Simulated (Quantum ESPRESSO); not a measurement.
# PbS: electronic free energy of the static lattice less the lowest against volume, fitted and tested on a withheld row

The database entry behind the starting cell differs from later determinations by our own check (about 0.1 % short), so it need not match the best structure at ambient conditions.

System: PbS, 1 Pb and 1 S in the cell, space group Fm-3m. From the study “PbS (Fm-3m): a volume series of phonon spectra”.

Method: DFT LDA, scalar-relativistic, plane waves, GBRV ultrasoft pseudopotentials (Quantum ESPRESSO 7.5). Settings shared by all rows: cutoff 40 Ry, 10×10×10 k-mesh, Gaussian occupations, smearing width 0.002 Ry, SCF threshold 1.00e-12 Ry. Imaginary modes appear at V/V0 = 0.97, 0.985, 1 and 1.05, so too few stable volumes remain for a free-energy fit. The gap is near zero in part of this series and the runs use smearing, so partly filled states at the band edge can make or hide a soft mode on these k-meshes; denser meshes were not tried. The supercell is small, so only a few wavevectors are exact.

Each row is one run; the cell is scaled evenly and the fractional positions agree within 0.0002.

Computed values, one withheld (times on 8 MPI ranks of Intel Xeon at 2.70GHz, shared host):

```
volume (Å³/atom)  electronic free energy of the static lattice less the lowest (meV/atom)   time
          24.158                                                                     4.83  5.4 s
          24.532                                                                     1.23   12 s
          24.905                                                                     0.00   10 s
          25.279                                                                        ?  8.4 s
          25.652                                                                     4.04  8.9 s
           26.15                                                                    11.22  4.9 s
```

Fit the rows given and predict the electronic free energy of the static lattice less the lowest at volume = 25.279 Å³/atom.

**Law.** Energy against volume follows the Birch–Murnaghan form, which is a polynomial in the Eulerian strain: second order (which fixes B′ at 4), a parabola in t = (V/25.279)^(−2/3) − 1. In symbols, E = c0 + c1 t + c2 t², with electronic free energy of the static lattice less the lowest in meV/atom.

**Fit.** Least squares on 5 rows gives c0 = 0.99718, c1 = -211.527 and c2 = 10979.2.

```
volume (Å³/atom)           t  computed     fit  computed − fit
          24.158    0.030701      4.83   4.851          -0.021
          24.532    0.020198      1.23   1.204           0.026
          24.905   0.0099865      0.00  -0.020           0.020
          25.652  -0.0097175      4.04   4.089          -0.049
           26.15    -0.02233     11.22  11.195           0.025
```

The slope vanishes at t = 0.009633, so the minimum lies at V = 25.279 × (1 + t)^(−3/2) = 24.92 Å³/atom. There B = V d²E/dV² = (4/9)(1 + t)² (d²E/dt²) / V = 64 GPa.

**Prediction.** At volume = 25.279 Å³/atom, t = 0, so the law predicts 0.997 meV/atom. The computed value is 0.93 meV/atom, 0.067 below the prediction. The row lies between fitted rows, so this is an interpolation. The miss is 2.2 times the rms residual of the fit, 0.030.

[Logs are printed without paths, hosts, clocks, repeated set-up lines and the standing remarks that a program may print on its own settings, such as how far it seeks lower states.]

[Hosts, paths, dates, database ids (printed as entryN), source tags and the programs' standing remarks are cut or masked in the printed files.]

[A step with changed settings may run another functional than the one named; its input shows which.]
